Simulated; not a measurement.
Wanted: a high index with no absorption in the visible (onset over 3.2 eV), as computed with an electronic-structure code, PBE, independent particles, with spin-orbit coupling.

**Question.** Which candidate fits best?
A. MoSe2 (P6_3/mmc)
B. AlAs (F-43m)
C. Be2C (Fm-3m)
D. KI (Fm-3m)
E. GaN (F-43m)

**Answer.** C. Be2C: onset 4.13 eV, n(1550 nm) = 2.71, ε∞ 7.25; GaN: onset 1.74 eV, n(1550 nm) = 2.49, ε∞ 6.09; AlAs: onset 2.09 eV, n(1550 nm) = 3.19, ε∞ 9.88; KI: onset 3.67 eV, n(1550 nm) = 1.81, ε∞ 3.26; MoSe2: onset 1.32 eV, n(1550 nm) = 4.34, ε∞ 17.34/10.53. Onset means α over 10⁴ cm⁻¹ along the first axis, or the direct gap if that lies higher, at a semilocal gap, which is as a rule too small; an indirect gap lets a real crystal absorb weakly lower down.

Measured cost of this study's runs, whether or not they are used above (cutoff 420 eV), on shared hosts:

| run | level | formula | atoms | k-mesh | dense mesh | hardware | wall time |
| --- | --- | --- | --- | --- | --- | --- | --- |
| SCF and bands | PBE | Be2C | 3 | 9×9×9 | – | 2 threads of Arm Neoverse V1 | 0.82 s |
| SCF and optical response | PBE, spin-orbit | Be2C | 3 | 9×9×9 | 12×12×12 | 2 threads of Arm Neoverse V1 | 26 s |
| SCF and bands | PBE | GaN | 2 | 9×9×9 | – | 4 threads of Intel Xeon Platinum 8488C (Sapphire Rapids) | 0.57 s |
| SCF and optical response | PBE, spin-orbit | GaN | 2 | 9×9×9 | 10×10×10 | 4 threads of Intel Xeon Platinum 8488C (Sapphire Rapids) | 13 s |
| SCF and bands | PBE | AlAs | 2 | 7×7×7 | – | 4 threads of Intel Xeon 6975P-C (Granite Rapids) | 1.7 s |
| SCF and optical response | PBE, spin-orbit | AlAs | 2 | 7×7×7 | 8×8×8 | 4 threads of Intel Xeon 6975P-C (Granite Rapids) | 13 s |
| SCF and bands | PBE | KI | 2 | 6×6×6 | – | 4 threads of Intel Xeon Platinum 8488C (Sapphire Rapids) | 4.4 s |
| SCF and optical response | PBE, spin-orbit | KI | 2 | 6×6×6 | 6×6×6 | 4 threads of Intel Xeon Platinum 8488C (Sapphire Rapids) | 30 s |
| SCF and bands | PBE | MoSe2 | 6 | 8×8×2 | – | 4 threads of Arm Neoverse V2 | 4.5 s |
| SCF and optical response | PBE, spin-orbit | MoSe2 | 6 | 8×8×2 | 9×9×2 | 4 threads of Arm Neoverse V2 | 28 min |
